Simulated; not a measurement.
# V_P (site 1) (+1) in a 24-atom cell of CdP2 (Pna2_1), part 2 of 2

Wanted: the geometry of V_P (site 1) at charge +1 in CdP2 (Pna2_1), and the states that it brings. We take a cell of 24 host atoms with 1 P taken out.

Plane-wave PAW DFT, LDA; relaxation and single points of a defect supercell at fixed charge in a uniform background.

So far. Step 2 (Relaxation, LDA): Among the atoms that came to bonding distance: P16–P18 2.39 Å (from 3.55).

### 3. Single point

Level of this step: plane-wave PAW DFT, LDA; single point of a charged defect supercell on the structure relaxed with LDA; PAW set soft_1.

This run also reports how far each state near the gap is spread.

Input file qp1.point/input.yaml:

```yaml
crystal:
  checkpoint: "../qp1.relax.run"
  host: checkpoint
total_charge: 1
basis:
  ecutwfc: 420
  xc_grid: 2
hamiltonian:
  xc: lda
  pseudopotentials: { kind: paw, paw: { folder: soft_1 }, xc_functional: pbe }
kpoints:
  mp_grid: { grid: [2, 2, 2], shift: [0.5, 0.5, 0.5] }
scf:
  occupations: { method: fixed }
  max_iter: 80
output:
  forces: true
  eigenvalues: true
  charged_corrections:
    epsilon: [9.62, 10.11, 10.42]
    static_epsilon: [11.36, 12.08, 11.43]
    defect_position: [0.416733, 0.680085, 0.313739]
  eigenstates: { localisation: true }
  populations: true
  band_densities: [{ bands: [v1, v1] }, { bands: [c1, c1] }]
  write_density: true
  write_potential: true
  volumetric_format: npy
  elf: true
checkpoint:
  write: "../qp1.point.run"
  compress: false
  write_wavefunctions: false
  write_every: 100000
```

Started as:

```bash
$ dft run input.yaml --threads 8 --pin off --max-ram 15073MiB --backend cpu --events-out ev --progress --plain --runs-dir out
```

Numbers of over 12 decimals in the logs are rounded to 6 here.

What it wrote:

```text
[...]
crystal.checkpoint: the structure is that of <dir>, a `relax` run, at its step 8: its result, under lda at a charge of 1 e; 23 atoms read, 0 with a starting moment; no density is read with it (checkpoint.read); crystal.structure_sha256 for this input is
[...]
Crystal: 23 atoms, lattice volume = 531.409 Å³
Basis set: ecut = 420 eV, 10433 PW (Γ), exchange–correlation on 100×150×150 points (8 copies of the dense FFT grid, shifted against one another)
Bands: 141, of which v1, the nominal top of the filled ones, is band 117 counted from 1 (116 counted from 0)
Symmetry: 1 space group operations
[...]
k-points: 4 of 8 (time reversal used)
[...]
SCF iter   1: F=—  HF=-75843.409023 eV  |F-HF|=—  |Δ(HF+E_count)|=         —  Δρ=3.53e-2  dr2=6.17e0  ethr=3.10e-3  ⟨swp⟩=6.0  Hψ=2278  notcnv=0  defer=87
[...]
SCF iter  10: F=-75841.385855 eV  HF=-75841.385855 eV  |F-HF|=1.08e-9  |Δ(HF+E_count)|=   9.52e-9  Δρ=1.59e-6  dr2=2.47e-8  ethr=4.27e-11  ⟨swp⟩=24.2  Hψ=5703  notcnv=0
SCF 1 converged in 10 iterations: F = -75841.385855 eV  dr2 = 2.47e-8
[...]
SCF converged after 10 iterations
Free energy (F): -75841.385855 eV
[...]
Internal energy: -75841.385855 eV  (E = F + TS)
E sigma→0 (E₀):  -75841.385855 eV
Fermi energy:    7.161388 eV
[...]
--- Forces (eV/Å), atoms counted from 1 ---
  atom   1  Cd     0.00251940     0.00406684    -0.00341414
  atom   2  Cd     0.00551578     0.00098261     0.00338732
  atom   3  Cd     0.01183725     0.00143229     0.00090767
  [... 1 atom left out ...]
  atom   5  Cd    -0.00451931    -0.00386360     0.00002350
  atom   6  Cd     0.00480744     0.00311081    -0.00228950
  atom   7  Cd    -0.00056000     0.00138607    -0.00329246
  atom   8  Cd     0.00400532     0.00306076    -0.00151193
  [... 4 atoms left out ...]
  atom  13  P      0.00019070     0.00315953     0.00681850
  atom  14  P      0.00194272    -0.00598038    -0.01529775
  [... 1 atom left out ...]
  atom  16  P     -0.00699525     0.00142605     0.00022525
  [... 1 atom left out ...]
  atom  18  P      0.00251929     0.01028185     0.00783722
  [... 5 atoms left out ...]
  max |Σ_I F_I| component: 7.21e-6 eV/Å
[...]
F Makov-Payne    = n/a  (the rows are of the electrons' constant alone; dft place-levels tells what screens the charge)
[...]
--- Band table (eV) ---
[...]
[... further k-points left out ...]
--- Löwdin populations: 23 sites ---
  site symbol       q [e]
     0     Cd     18.8233
     1     Cd     18.7651
     2     Cd     18.8475
  [... 1 atom left out ...]
     4     Cd     18.7996
     5     Cd     18.8772
     6     Cd     18.8527
     7     Cd     18.8250
  [... 4 atoms left out ...]
    12      P      5.4026
    13      P      5.3723
  [... 1 atom left out ...]
    15      P      5.3978
  [... 1 atom left out ...]
    17      P      5.4206
  [... 5 atoms left out ...]
  spilling = 0.010920 (of n_electrons = 234.000000)
--- Band densities, each state counted as filled ---
  window                                       electrons  max residual (eV)  cut levels
  bands: [v1, v1]                               2.000000             2.8e-9           0
  bands: [c1, c1]                               2.000000             2.4e-4           0
```

It took 9.4 s on 8 threads of Arm Neoverse V2, shared host; peak memory 1.6 GiB.

In the SCF lines HF is the Harris–Foulkes energy and dr2 the Hartree energy of the density residual, in eV; the loop may stop once dr2 is under the threshold and the program's other checks hold. Hψ counts applications of the Hamiltonian.

States next to the filling edge at the first k-point, on the run's own zero (eigenstates.tsv). The participation number counts the atoms that a state is spread over, of 23; bands count from 0.

| spin | band | energy (eV) | occupation | participation | largest share on | share |
| --- | --- | --- | --- | --- | --- | --- |
| both | 111 | 6.230 | 2.00 | 18.3 | P14 | 0.10 |
| both | 112 | 6.377 | 2.00 | 18.6 | P13 | 0.10 |
| both | 113 | 6.674 | 2.00 | 17.2 | P9 | 0.12 |
| both | 114 | 6.850 | 2.00 | 15.4 | P10 | 0.14 |
| both | 115 | 7.036 | 2.00 | 17.0 | P15 | 0.11 |
| both | 116 | 7.161 | 2.00 | 15.0 | P18 | 0.15 |
| both | 117 | 8.282 | 0.00 | 13.8 | P16 | 0.13 |
| both | 118 | 8.787 | 0.00 | 19.3 | P17 | 0.09 |
| both | 119 | 9.039 | 0.00 | 19.8 | Cd7 | 0.10 |
| both | 120 | 9.085 | 0.00 | 20.1 | P23 | 0.08 |
| both | 121 | 9.203 | 0.00 | 21.2 | P11 | 0.07 |

Under LDA at the first k-point of a 2×2×2 shifted mesh, the highest filled state is spread over 15 of 23 atoms, and the lowest empty one, 1.12 eV above it, is spread over 14 of 23 atoms.

Löwdin populations of the atoms near the centre, and their excess over far atoms of the same element, which can also hold differences between inequivalent host sites (the log counts sites from 0):

| atom | distance from the centre (Å) | electrons | excess |
| --- | --- | --- | --- |
| P18 | 1.64 | 5.421 | 0.030 |
| P16 | 1.75 | 5.398 | 0.007 |
| Cd7 | 2.90 | 18.853 | 0.075 |
| Cd6 | 3.10 | 18.877 | 0.100 |
| P14 | 3.30 | 5.372 | -0.018 |
| Cd8 | 3.47 | 18.825 | 0.048 |
| P13 | 3.58 | 5.403 | 0.012 |
| Cd3 | 3.68 | 18.847 | 0.070 |

Smooth density of the highest filled band in the ab plane at fractional z = 0.314, through the centre, with atoms of Cd and P within 0.45 Å of it.

Ten steps, logarithmic in the rise over the least value, from '_' (0.02 × 1e-2 Å⁻³) to '@' (4.93 × 1e-2 Å⁻³), each cell a mean:
```
::..::----====--::....::--====++==========
::....::--==----......::--========------::
::....::------::::....::--++++++====----::
--::....::----------------==++++++++++++==
++--....::::::::--====------====++######**
**==..__::::::..::--==----::--==**##%%@@%%
**==--::--====--..::::::::::::--++##%%%%##
==++====++####**==::..........::==++##**==
++++==++##%%@@%%**==::..__....::--==++++++
====--==##@@@@@@##++--::....::::::--====++
--::..--**%%@@%%##**==::..::::::::::::----
..____::++**####**++==::::::::::::====::::
____..--====++++++==--::......::::====::..
....::--======++++==--::..____..::::::::..
..::::--====++****++==--..______..::::::..
..::::------==**++======--::______..::::..
..::::::::::--======++====--..______......
__..::::::::--==++++++====--..____________
____........::--======--::........________
..__............::::::....--====----::::..
::....::::::..________..--++******++++==--
--::------==--::..____::==**####**####**==
::::==++======--::....::--++****==**##**++
--::--==--======::....::--==****++++****++
```
Columns run along a (7.4 Å), rows up along b (11.0 Å). Atoms in or near the plane, at fractional coordinates: Cd at (0.83, 0.47), P at (0.96, 0.67), P at (0.78, 0.11).

Smooth density of the lowest empty band in the ab plane at fractional z = 0.314, through the centre, with atoms of Cd and P within 0.45 Å of it.

Values in Å⁻³, 13 rows by 16 columns, each cell a mean:
```
0.001 0.002 0.004 0.004 0.004 0.005 0.006 0.007 0.008 0.007 0.004 0.002 0.002 0.003 0.003 0.002
0.001 0.000 0.001 0.001 0.003 0.003 0.002 0.004 0.007 0.011 0.010 0.005 0.002 0.001 0.002 0.002
0.008 0.002 0.001 0.002 0.006 0.014 0.014 0.005 0.002 0.004 0.006 0.006 0.003 0.003 0.010 0.016
0.017 0.003 0.008 0.026 0.023 0.009 0.006 0.006 0.003 0.002 0.004 0.007 0.008 0.008 0.008 0.017
0.006 0.006 0.007 0.041 0.074 0.053 0.015 0.003 0.002 0.004 0.007 0.011 0.016 0.021 0.020 0.007
0.003 0.008 0.011 0.011 0.014 0.016 0.010 0.003 0.002 0.004 0.009 0.012 0.008 0.008 0.006 0.003
0.005 0.011 0.021 0.029 0.028 0.019 0.009 0.003 0.001 0.002 0.004 0.005 0.003 0.008 0.004 0.001
0.005 0.009 0.017 0.024 0.017 0.014 0.015 0.009 0.003 0.001 0.001 0.001 0.001 0.003 0.003 0.003
0.002 0.003 0.004 0.006 0.004 0.002 0.002 0.003 0.001 0.001 0.000 0.000 0.001 0.001 0.002 0.002
0.001 0.001 0.001 0.000 0.001 0.001 0.002 0.002 0.002 0.001 0.001 0.001 0.001 0.001 0.001 0.001
0.002 0.002 0.001 0.001 0.000 0.001 0.001 0.002 0.001 0.001 0.001 0.002 0.004 0.005 0.003 0.002
0.004 0.003 0.003 0.002 0.002 0.001 0.001 0.001 0.001 0.002 0.006 0.007 0.006 0.012 0.009 0.005
0.002 0.002 0.003 0.002 0.004 0.004 0.003 0.003 0.002 0.001 0.003 0.008 0.007 0.007 0.007 0.004
```
Columns run along a (7.4 Å), rows up along b (11.0 Å). Atoms in or near the plane, at fractional coordinates: Cd at (0.83, 0.47), P at (0.96, 0.67), P at (0.78, 0.11).

Electrostatic potential energy in the ab plane at fractional z = 0.314, through the centre, with atoms of Cd and P within 0.45 Å of it. With pseudopotentials it is smooth inside the atoms' cores, unlike the true potential.

Ten even steps from '0' (-28 eV) to '9' (12 eV), each cell a mean:
```
975446899999999888899
998888999999888899999
999999999999876689999
999999989999986679999
999999988999998888888
689999998999999998633
048888999999999997200
016755689999999998300
036731379999999998731
778864478999998766777
999988789999997422358
899999999999997410026
899987788999998631124
899974335899999864346
999973212589999998888
999985212479999999999
999998544589999999999
999999988899999999999
999999999999999999999
999999999999998889999
888899999999985336899
744468999999973000588
632236999999985000378
742225899999998532589
```
Columns run along a (7.4 Å; values clipped at the 3rd and 97th percentile), rows up along b (11.0 Å). Atoms in or near the plane, at fractional coordinates: Cd at (0.83, 0.47), P at (0.96, 0.67), P at (0.78, 0.11).

### 4. A series in cutoff

Input file qp1.s0/input.yaml:

```yaml
crystal:
  checkpoint: "../qp1.relax.run"
  host: checkpoint
total_charge: 1
basis:
  ecutwfc: 200
  xc_grid: 2
hamiltonian:
  xc: lda
  pseudopotentials: { kind: paw, paw: { folder: soft_1 }, xc_functional: pbe }
kpoints:
  mp_grid: { grid: [2, 2, 2], shift: [0.5, 0.5, 0.5] }
scf:
  occupations: { method: fixed }
  max_iter: 80
output:
  forces: true
  eigenvalues: true
  charged_corrections:
    epsilon: [9.62, 10.11, 10.42]
    static_epsilon: [11.36, 12.08, 11.43]
    defect_position: [0.416733, 0.680085, 0.313739]
checkpoint:
  write: "../qp1.s0.run"
  compress: false
  write_wavefunctions: false
  write_every: 100000
```

Single points on the same structure, on Arm Neoverse V2, shared host:

| setting | threads | energy less the last (eV) | largest force (eV/Å) | SCF cycles | time | peak memory (GiB) |
| --- | --- | --- | --- | --- | --- | --- |
| 200 | 8 | 70.6816 | 0.128 | 10 | 2.9 s | 0.73 |
| 300 | 8 | 0.9692 | 0.019 | 10 | 4.8 s | 1.1 |
| 460 | 8 | 0.0144 | 0.015 | 10 | 8.9 s | 1.7 |
| 600 | 8 | 0.0045 | 0.015 | 10 | 13 s | 2.3 |
| 700 | 8 | 0.0008 | 0.015 | 10 | 15 s | 2.9 |
| 800 | 8 | 0.0000 | 0.015 | 10 | 18 s | 3.4 |

From the caveats of place-levels on the LDA run of this state at a 2×2×2 shifted mesh, each cut to its opening words:

- charge +1: it parts from the run at its places by a charge that spreads by about 2.2 Å along one vector (1.2 Å or more is wide), by its potential at epsilon [9.62, 10.11, [...]
- charge +1: its displacements don't fall off away from the defect: farther atoms stand 0.089 Å off the host's places

### 5. What came out

```
charge                                                                 : +1
total moment                                                           : none, the run has no spin polarisation
energy gained in the first finished relaxation of this state as set up : 1.08 eV, from the randomly displaced start
largest displacement from the ideal sites                              : 0.60 Å
atoms nearest to the centre                                            : P 1.64, P 1.75, Cd 2.90, Cd 3.10, P 3.30, Cd 3.47 Å
highest filled state at the first k-point                              : spread over 15 of 23 atoms
lowest empty state at the first k-point                                : 1.12 eV above it, spread over 14 of 23 atoms
```

What this shows: At charge +1 the cell relaxes by 1.08 eV from its start (a figure that depends in part on that start) in its first finished relaxation; after the last one (LDA) atoms stand up to 0.60 Å from the ideal sites; at the first k-point the highest filled state is spread over 15 of 23 atoms and the lowest empty one lies 1.12 eV above it. place-levels (LDA) holds charge +1 at 0 μB (lowest) and 2 μB (0.82 eV over the lowest), and puts (+1/0) at 0.59 eV above the valence top, with a gap of 1.31 eV. The energy fell by 1.085 eV from the randomly displaced start; against the sites as typed, P16 ends farthest off, by 0.60 Å, once the mean shift is taken out. Against a neutral run at the same places, place-levels reads the difference in charge as wide (2.21 Å where it is widest against the cell, wide from 1.20 Å); the carrier so read can be that of either run. Keep in mind: the images are only 7.4 Å apart; LDA makes the gap too small and tends to spread out bound carriers; spin–orbit coupling, which can matter with heavy atoms, is left out.

[Logs are printed without paths, hosts, clocks, repeated set-up lines and the standing remarks that a program may print on its own settings, such as how far it seeks lower states.]

[Hosts, paths, dates, database ids (printed as entryN), source tags and the programs' standing remarks are cut or masked in the printed files.]

[A defect's name tells the site on which it was built; relaxed atoms can leave that site.]

[For some hosts the program warned that the k-mesh of the response run may be too coarse for force constants and the static dielectric constant; such warnings are not shown here.]
